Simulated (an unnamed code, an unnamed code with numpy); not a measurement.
# Rb2Te: the band gap under zero-point and thermal motion, part 3 of 4

Wanted: the zero-point renormalisation and temperature dependence of the gap of Rb2Te. The cell was relaxed beforehand at this level; its volume lies 10.1 % under that of the starting entry.

unnamed code; DFT LDA, scalar-relativistic, plane waves, PAW.

So far, gap on the ground-state mesh (eV): step 2 (tighter thresholds) 1.81; step 3 (curvature at the band edges) 1.81.

**6. Reference at rest, 24 atoms**

The undisplaced cell with the same mesh and settings, so that errors cancel in the differences.

System of this step: Rb2Te. It takes space group Fm-3m (No. 225, cubic). Conventional cell: a = 8.264 Å, b = 8.264 Å, c = 8.264 Å, α = 90.00°, β = 90.00°, γ = 90.00°. Rb has 4 Te at 3.58 Å nearest. Nearest to Te lie 8 Rb at 3.58 Å. Farther neighbours and most contacts between anions are not listed.

Input file input.yaml:

```yaml
crystal:
  lattice:
    - [0.0, 8.2642192134, 8.2642192134]
    - [8.2642192134, 0.0, 8.2642192134]
    - [8.2642192134, 8.2642192134, 0.0]
  atoms:
    - { symbol: Rb, position: [0.125, 0.125, 0.125] }
    - { symbol: Rb, position: [0.625, 0.125, 0.125] }
    - { symbol: Rb, position: [0.125, 0.625, 0.125] }
    - { symbol: Rb, position: [0.625, 0.625, 0.125] }
    - { symbol: Rb, position: [0.125, 0.125, 0.625] }
    - { symbol: Rb, position: [0.625, 0.125, 0.625] }
    - { symbol: Rb, position: [0.125, 0.625, 0.625] }
    - { symbol: Rb, position: [0.625, 0.625, 0.625] }
    - { symbol: Rb, position: [0.375, 0.375, 0.375] }
    - { symbol: Rb, position: [0.875, 0.375, 0.375] }
    - { symbol: Rb, position: [0.375, 0.875, 0.375] }
    - { symbol: Rb, position: [0.875, 0.875, 0.375] }
    - { symbol: Rb, position: [0.375, 0.375, 0.875] }
    - { symbol: Rb, position: [0.875, 0.375, 0.875] }
    - { symbol: Rb, position: [0.375, 0.875, 0.875] }
    - { symbol: Rb, position: [0.875, 0.875, 0.875] }
    - { symbol: Te, position: [0.0, 0.0, 0.0] }
    - { symbol: Te, position: [0.5, 0.0, 0.0] }
    - { symbol: Te, position: [0.0, 0.5, 0.0] }
    - { symbol: Te, position: [0.5, 0.5, 0.0] }
    - { symbol: Te, position: [0.0, 0.0, 0.5] }
    - { symbol: Te, position: [0.5, 0.0, 0.5] }
    - { symbol: Te, position: [0.0, 0.5, 0.5] }
    - { symbol: Te, position: [0.5, 0.5, 0.5] }
kpoints:
  mp_grid: { grid: [2, 2, 2] }
hamiltonian:
  xc: lda
scf:
  occupations: { method: gaussian, width: 0.01 }
  n_extra_bands: 8
output:
  stress: true
  eigenvalues: true
  eigenstates: { kpoints: [[0.0, 0.0, 0.0], [0.0, 0.0, 0.0]] }
```

On the command line:

```sh
dft run input.yaml --threads 16 --pin off --max-ram 61440MiB --backend cuda --events-out ev --progress --plain --runs-dir out --max-vram 78GiB
```

Numbers of over 12 decimals in the logs are rounded to 6 here.

Output:

```text
[...]
GPU FFT provider: cuFFT
GPU libraries: cuBLAS 13.8.1, cuFFT 12.4.0, cuSOLVER 12.3.2
[...]
Crystal: 24 atoms, lattice volume = 1128.848 Å³
Basis set: ecut = 420 eV, 22123 PW (Γ)
Bands: 144, of which v1, the nominal top of the filled ones, is band 136 counted from 1 (135 counted from 0)
Symmetry: 384 space group operations
[...]
k-points: 3 of 8
[...]
GPU buffer pool allocated for 512000 grid points (all kernels)
[...]
SCF iter   1: F=—  HF=-105374.157370 eV  |F-HF|=—  |Δ(HF+E_count)|=         —  Δρ=3.88e-3  dr2=9.06e-2  ethr=1.77e-3  ⟨swp⟩=7.3  Hψ=1693  notcnv=0
[...]
SCF iter   7: F=-105374.132192 eV  HF=-105374.132192 eV  |F-HF|=5.92e-8  |Δ(HF+E_count)|=   1.30e-7  Δρ=1.44e-6  dr2=3.02e-8  ethr=3.68e-11  ⟨swp⟩=11.7  Hψ=2623  notcnv=0
SCF 1 converged in 7 iterations: F = -105374.132192 eV  dr2 = 3.02e-8
[...]
SCF converged after 7 iterations
Free energy (F): -105374.132192 eV
[...]
Internal energy: -105374.132192 eV  (E = F + TS)
E sigma→0 (E₀):  -105374.132192 eV
Fermi energy:    4.133985 eV
[...]
--- Stress (GPa, compression-positive) ---
        0.000037      -0.000000      -0.000000
        0.000000       0.000037       0.000000
        0.000000      -0.000000       0.000037
  P = ⅓ Tr σ = 0.0000 GPa (0.000 kbar)
--- Band table (eV) ---
  k-point 0: bands = [... 132 lower, 3.2307, 3.2307, 3.2307, 3.2307, 5.0372, 6.0354, 6.0354, 6.0354, ... 4 higher]
  k-point 1: bands = [... 132 lower, 3.1641, 3.1641, 3.1641, 3.1641, 6.0887, 6.0887, 6.4213, 6.4213, ... 4 higher]
  k-point 2: bands = [... 132 lower, 3.0906, 3.0906, 3.2210, 3.2210, 6.1949, 6.1949, 6.3706, 6.3706, ... 4 higher]
```

The job ended after 1.2 s (1 × NVIDIA GB200 with 16 threads of Arm Neoverse V2, shared host; peak memory 1.3 GiB; 2.5 s of CPU time).

Numbers from this step:

| Property | Result |
| --- | --- |
| free energy | -105374.1322 eV |
| pressure | 3.75e-5 GPa |
| energy per atom | -4390.5888 eV |

From the run's Fermi level; bands 1 to 136 are filled. Levels at the listed points:

| k1 | k2 | k3 | band 134 (eV) | band 135 (eV) | band 136 (eV) | band 137 (eV) | band 138 (eV) | band 139 (eV) |
| --- | --- | --- | --- | --- | --- | --- | --- | --- |
| 0 | 0 | 0 | -0.9033 | -0.9033 | -0.9033 | 0.9032 | 1.901 | 1.901 |
| 0 | 0 | 0 | -0.9033 | -0.9033 | -0.9033 | 0.9032 | 1.901 | 1.901 |

The run ends at a pressure of 0.00 GPa.

**7. Displaced supercell, sign 1**

All modes are displaced at once by their r.m.s. amplitudes at 0 K with random signs.

Input file input.yaml:

```yaml
crystal:
  lattice:
    - [0.0, 8.2642192134, 8.2642192134]
    - [8.2642192134, 0.0, 8.2642192134]
    - [8.2642192134, 8.2642192134, 0.0]
  atoms:
    - { symbol: Rb, position: [0.1173712591, 0.1312635546, 0.1237891522] }
    - { symbol: Rb, position: [0.6273575439, 0.1169103953, 0.1258292041] }
    - { symbol: Rb, position: [0.1234117608, 0.6278090794, 0.1231023699] }
    - { symbol: Rb, position: [0.6195409666, 0.6331033871, 0.1229471188] }
    - { symbol: Rb, position: [0.1221214776, 0.1227631523, 0.6330734792] }
    - { symbol: Rb, position: [0.6329691374, 0.1259269547, 0.6271120447] }
    - { symbol: Rb, position: [0.123136543, 0.6218681495, 0.6267226152] }
    - { symbol: Rb, position: [0.6365725222, 0.6206777619, 0.6236058068] }
    - { symbol: Rb, position: [0.374592153, 0.3742015548, 0.3753534102] }
    - { symbol: Rb, position: [0.8816988835, 0.3675420729, 0.3761096803] }
    - { symbol: Rb, position: [0.3695835256, 0.881224493, 0.3710297375] }
    - { symbol: Rb, position: [0.8723948102, 0.8727938798, 0.3705690777] }
    - { symbol: Rb, position: [0.3765008846, 0.374620432, 0.8736641392] }
    - { symbol: Rb, position: [0.8652606719, 0.3792512042, 0.8807372972] }
    - { symbol: Rb, position: [0.3746010468, 0.8730465414, 0.880836218] }
    - { symbol: Rb, position: [0.8709444742, 0.8652129956, 0.8706926772] }
    - { symbol: Te, position: [0.0027356315, -0.0022562167, 0.0007301132] }
    - { symbol: Te, position: [0.4973927699, 0.016364147, -0.0098052668] }
    - { symbol: Te, position: [-0.008489567, 0.505064987, 0.0044452934] }
    - { symbol: Te, position: [0.5023007857, 0.4945872904, -0.0027462576] }
    - { symbol: Te, position: [0.0016491572, -0.0029383591, 0.50208015] }
    - { symbol: Te, position: [0.5033767857, -0.0014033914, 0.4970533161] }
    - { symbol: Te, position: [0.0092081469, 0.4951838763, 0.4971005261] }
    - { symbol: Te, position: [0.4998253928, 0.5032909737, 0.5076765081] }
kpoints:
  mp_grid: { grid: [2, 2, 2] }
hamiltonian:
  xc: lda
scf:
  occupations: { method: gaussian, width: 0.01 }
  n_extra_bands: 8
output:
  stress: true
  eigenvalues: true
  eigenstates: { kpoints: [[0.0, 0.0, 0.0], [0.0, 0.0, 0.0]] }
```

Output:

```text
[...]
GPU FFT provider: cuFFT
GPU libraries: cuBLAS 13.8.1, cuFFT 12.4.0, cuSOLVER 12.3.2
[...]
Crystal: 24 atoms, lattice volume = 1128.848 Å³
Basis set: ecut = 420 eV, 22123 PW (Γ)
Bands: 144, of which v1, the nominal top of the filled ones, is band 136 counted from 1 (135 counted from 0)
Symmetry: 1 space group operations
[...]
k-points: 8
[...]
GPU buffer pool allocated for 512000 grid points (all kernels)
[...]
SCF iter   1: F=—  HF=-105374.006607 eV  |F-HF|=—  |Δ(HF+E_count)|=         —  Δρ=3.88e-3  dr2=8.94e-2  ethr=1.77e-3  ⟨swp⟩=8.6  Hψ=4921  notcnv=0
[...]
SCF iter   8: F=-105373.981907 eV  HF=-105373.981907 eV  |F-HF|=1.06e-8  |Δ(HF+E_count)|=   1.34e-7  Δρ=8.29e-7  dr2=1.12e-8  ethr=3.68e-11  ⟨swp⟩=9.9  Hψ=6117  notcnv=0
SCF 1 converged in 8 iterations: F = -105373.981907 eV  dr2 = 1.12e-8
[...]
SCF converged after 8 iterations
Free energy (F): -105373.981907 eV
[...]
Internal energy: -105373.981907 eV  (E = F + TS)
E sigma→0 (E₀):  -105373.981907 eV
Fermi energy:    4.144181 eV
[...]
--- Stress (GPa, compression-positive) ---
        0.042500      -0.062600      -0.049741
       -0.062600       0.049932      -0.044815
       -0.049741      -0.044815       0.050824
  P = ⅓ Tr σ = 0.0478 GPa (0.478 kbar)
--- Band table (eV; the first three rows and the last of 8) ---
  k-point 0: bands = [... 132 lower, 3.2394, 3.2412, 3.2478, 3.2570, 5.0313, 6.0112, 6.0347, 6.0586, ... 4 higher]
  k-point 1: bands = [... 132 lower, 3.1533, 3.1843, 3.1973, 3.2146, 6.0583, 6.0848, 6.3679, 6.3727, ... 4 higher]
  k-point 2: bands = [... 132 lower, 3.1722, 3.1794, 3.1867, 3.1924, 6.0557, 6.0910, 6.3422, 6.3955, ... 4 higher]
  k-point 7: bands = [... 132 lower, 3.1735, 3.1819, 3.1910, 3.2028, 6.0633, 6.1016, 6.3317, 6.3969, ... 4 higher]
```

It took 1.9 s on 1 × NVIDIA GB200 with 16 threads; peak memory 1.4 GiB.

Numbers from this step:

* free energy: -105373.9819 eV
* pressure: 0.04775 GPa
* energy per atom: -4390.5826 eV

From the run's Fermi level; bands 1 to 136 are filled. Levels at the listed points:

| k1 | k2 | k3 | band 134 (eV) | band 135 (eV) | band 136 (eV) | band 137 (eV) | band 138 (eV) | band 139 (eV) |
| --- | --- | --- | --- | --- | --- | --- | --- | --- |
| 0 | 0 | 0 | -0.903 | -0.8963 | -0.8871 | 0.8871 | 1.867 | 1.891 |
| 0 | 0 | 0 | -0.903 | -0.8963 | -0.8871 | 0.8871 | 1.867 | 1.891 |

The run ends at a pressure of 0.05 GPa.

**8. Displaced supercell, sign -1**

The mirror configuration, which cancels the odd orders.

Input file input.yaml:

```yaml
crystal:
  lattice:
    - [0.0, 8.2642192134, 8.2642192134]
    - [8.2642192134, 0.0, 8.2642192134]
    - [8.2642192134, 8.2642192134, 0.0]
  atoms:
    - { symbol: Rb, position: [0.1326287409, 0.1187364454, 0.1262108478] }
    - { symbol: Rb, position: [0.6226424561, 0.1330896047, 0.1241707959] }
    - { symbol: Rb, position: [0.1265882392, 0.6221909206, 0.1268976301] }
    - { symbol: Rb, position: [0.6304590334, 0.6168966129, 0.1270528812] }
    - { symbol: Rb, position: [0.1278785224, 0.1272368477, 0.6169265208] }
    - { symbol: Rb, position: [0.6170308626, 0.1240730453, 0.6228879553] }
    - { symbol: Rb, position: [0.126863457, 0.6281318505, 0.6232773848] }
    - { symbol: Rb, position: [0.6134274778, 0.6293222381, 0.6263941932] }
    - { symbol: Rb, position: [0.375407847, 0.3757984452, 0.3746465898] }
    - { symbol: Rb, position: [0.8683011165, 0.3824579271, 0.3738903197] }
    - { symbol: Rb, position: [0.3804164744, 0.868775507, 0.3789702625] }
    - { symbol: Rb, position: [0.8776051898, 0.8772061202, 0.3794309223] }
    - { symbol: Rb, position: [0.3734991154, 0.375379568, 0.8763358608] }
    - { symbol: Rb, position: [0.8847393281, 0.3707487958, 0.8692627028] }
    - { symbol: Rb, position: [0.3753989532, 0.8769534586, 0.869163782] }
    - { symbol: Rb, position: [0.8790555258, 0.8847870044, 0.8793073228] }
    - { symbol: Te, position: [-0.0027356315, 0.0022562167, -0.0007301132] }
    - { symbol: Te, position: [0.5026072301, -0.016364147, 0.0098052668] }
    - { symbol: Te, position: [0.008489567, 0.494935013, -0.0044452934] }
    - { symbol: Te, position: [0.4976992143, 0.5054127096, 0.0027462576] }
    - { symbol: Te, position: [-0.0016491572, 0.0029383591, 0.49791985] }
    - { symbol: Te, position: [0.4966232143, 0.0014033914, 0.5029466839] }
    - { symbol: Te, position: [-0.0092081469, 0.5048161237, 0.5028994739] }
    - { symbol: Te, position: [0.5001746072, 0.4967090263, 0.4923234919] }
kpoints:
  mp_grid: { grid: [2, 2, 2] }
hamiltonian:
  xc: lda
scf:
  occupations: { method: gaussian, width: 0.01 }
  n_extra_bands: 8
output:
  stress: true
  eigenvalues: true
  eigenstates: { kpoints: [[0.0, 0.0, 0.0], [0.0, 0.0, 0.0]] }
```

Output:

```text
[...]
GPU FFT provider: cuFFT
GPU libraries: cuBLAS 13.8.1, cuFFT 12.4.0, cuSOLVER 12.3.2
[...]
Crystal: 24 atoms, lattice volume = 1128.848 Å³
Basis set: ecut = 420 eV, 22123 PW (Γ)
Bands: 144, of which v1, the nominal top of the filled ones, is band 136 counted from 1 (135 counted from 0)
Symmetry: 1 space group operations
[...]
k-points: 8
[...]
k-point 0: bands = [... 132 lower, 3.2380, 3.2397, 3.2492, 3.2517, 5.0314, 6.0114, 6.0382, 6.0549, ... 4 higher]
  k-point 1: bands = [... 132 lower, 3.1591, 3.1909, 3.1922, 3.2074, 6.0608, 6.0891, 6.3583, 6.3871, ... 4 higher]
  k-point 2: bands = [... 132 lower, 3.1716, 3.1748, 3.1811, 3.1985, 6.0731, 6.0787, 6.3787, 6.3878, ... 4 higher]
  k-point 7: bands = [... 132 lower, 3.1585, 3.1762, 3.1953, 3.1987, 6.0554, 6.0885, 6.3603, 6.3835, ... 4 higher]
[key lines of the parts left out:]
SCF converged after 8 iterations
Free energy (F): -105373.979168 eV
Fermi energy:    4.141525 eV
P = ⅓ Tr σ = 0.0496 GPa (0.496 kbar)
```

Run time: 1.6 s. Hardware: 1 × NVIDIA GB200 with 16 threads; peak memory 1.4 GiB; 4.7 s of CPU time.

This step gave:

- free energy: -105373.9792 eV
- pressure: 0.04959 GPa
- energy per atom: -4390.5825 eV

The run ends at a pressure of 0.05 GPa.

**9. The gap's renormalisation, supercell 2×2×2, supercell k mesh 2×2×2**

Each thermal configuration displaces all atoms of the supercell along all modes at once, with r.m.s. amplitudes and random signs, and is paired with its mirror image. A pair's edges are averaged and taken against the cell at rest. The pairs give the spread. Only the first pair of displaced runs is shown.

This step: DFT LDA, scalar-relativistic, plane waves, PAW (unnamed code with numpy post-processing).

This step gave:

```yaml
gap_at_rest: 1.806 eV
modes_left_out: 0
atoms: 24
zero_point_renormalisation: -14.9 meV
froehlich_term_left_out: -98.6 meV at 0 K: isotropic Froehlich term of the waves longer than the supercell, not in the shifts above
```

Fixed cell; edges from the mean electrostatic potential; means over the degenerate sets; no Froehlich term for waves longer than the supercell; rows above 0 K are left out, by a rule for cells under 30 atoms. Renormalisation, by row:

| T (K) | pairs of lines | gap shift (meV) | standard error (meV) | valence edge (meV) | conduction edge (meV) | potential energy (meV/atom) | harmonic value (meV/atom) | pressure change (GPa) |
| --- | --- | --- | --- | --- | --- | --- | --- | --- |
| 0 | 6 | -14.9 | 0.2 | 9.5 | -5.4 | 6.32 | 6.28 | 0.05 |

**10. Phonons, q mesh 3×3×3**

This step: DFT LDA, scalar-relativistic, plane waves, PAW (unnamed code).

System of this step: Rb2Te. Symmetry: Fm-3m, No. 225, cubic system. Conventional cell: a = 8.264 Å, b = 8.264 Å, c = 8.264 Å, α = 90.00°, β = 90.00°, γ = 90.00°. Rb has 4 Te at 3.58 Å nearest. Nearest to Te lie 8 Rb at 3.58 Å. Farther neighbours and most contacts between anions are not listed.

Input file input.yaml:

```yaml
crystal:
  lattice:
    - [0.0, 4.1321096067, 4.1321096067]
    - [4.1321096067, 0.0, 4.1321096067]
    - [4.1321096067, 4.1321096067, 0.0]
  atoms:
    - { symbol: Rb, position: [0.25, 0.25, 0.25] }
    - { symbol: Rb, position: [0.75, 0.75, 0.75] }
    - { symbol: Te, position: [0.0, 0.0, 0.0] }
kpoints:
  mp_grid: { grid: [6, 6, 6] }
hamiltonian:
  xc: lda
scf:
  occupations: { method: fixed }
output:
  eigenvalues: true
phonons:
  method: dfpt
  qmesh: [3, 3, 3]
  temperatures: { t_max: 1000, t_step: 50 }
  qpath:
    path:
      - [[0.0, 0.0, 0.0], [0.5, 0.0, 0.5], [0.5, 0.25, 0.75], [0.375, 0.375, 0.75], [0.0, 0.0, 0.0], [0.5, 0.5, 0.5], [0.625, 0.25, 0.625], [0.5, 0.25, 0.75], [0.5, 0.5, 0.5], [0.375, 0.375, 0.75]]
      - [[0.625, 0.25, 0.625], [0.5, 0.0, 0.5]]
    npoints: 10
```

Output:

```text
[...]
Crystal: 3 atoms, lattice volume = 141.106 Å³
Basis set: ecut = 420 eV, 2733 PW (Γ), exchange–correlation on 80×80×80 points (8 copies of the dense FFT grid, shifted against one another)
Bands: 21, of which v1, the nominal top of the filled ones, is band 17 counted from 1 (16 counted from 0)
Symmetry: 48 space group operations
k-points: 16 of 216
[...]
ω (cm⁻¹)  modes    IR ((D/Å)²/amu)
[...]
optical modes at Γ + LO–TO along q̂ = [0.0000, 1.0000, 0.0000]:
      ω (cm⁻¹)  modes    IR ((D/Å)²/amu)
[...]
113.69      1             1.1227
  optical modes at Γ + LO–TO along q̂ = [0.0000, 0.0000, 1.0000]:
      ω (cm⁻¹)  modes    IR ((D/Å)²/amu)
         75.92      3             0.0000
         90.81      2             2.2454
        113.69      1             1.1227
--- Phonons (arbitrary-q DFPT): 4 irreducible q on the 3×3×3 mesh ---
[...]
interpolated dispersion: 103 rows × 9 modes
[...]
[key lines of the parts left out:]
SCF converged after 9 iterations
```

Elapsed: 6.9 s, on 1 × NVIDIA GB200 with 16 threads; peak memory 1.6 GiB; 27 s of CPU time.

Numbers from this step:

```
free energy                                             : -13171.7671 eV
energy per atom                                         : -4390.5890 eV
highest frequency on the path or at a solved wavevector : 113.2 cm⁻¹
logarithmic mean frequency                              : 64.2 cm⁻¹
```

(Part 3 of 4 ends here.)

[Launcher and loader lines and one remark on files are left out of these logs.]

[Logs are printed without paths, hosts, clocks, repeated set-up lines and the standing remarks that a program may print on its own settings, such as how far it seeks lower states.]

[Hosts, paths, dates, database ids (printed as entryN), source tags and the programs' standing remarks are cut or masked in the printed files.]
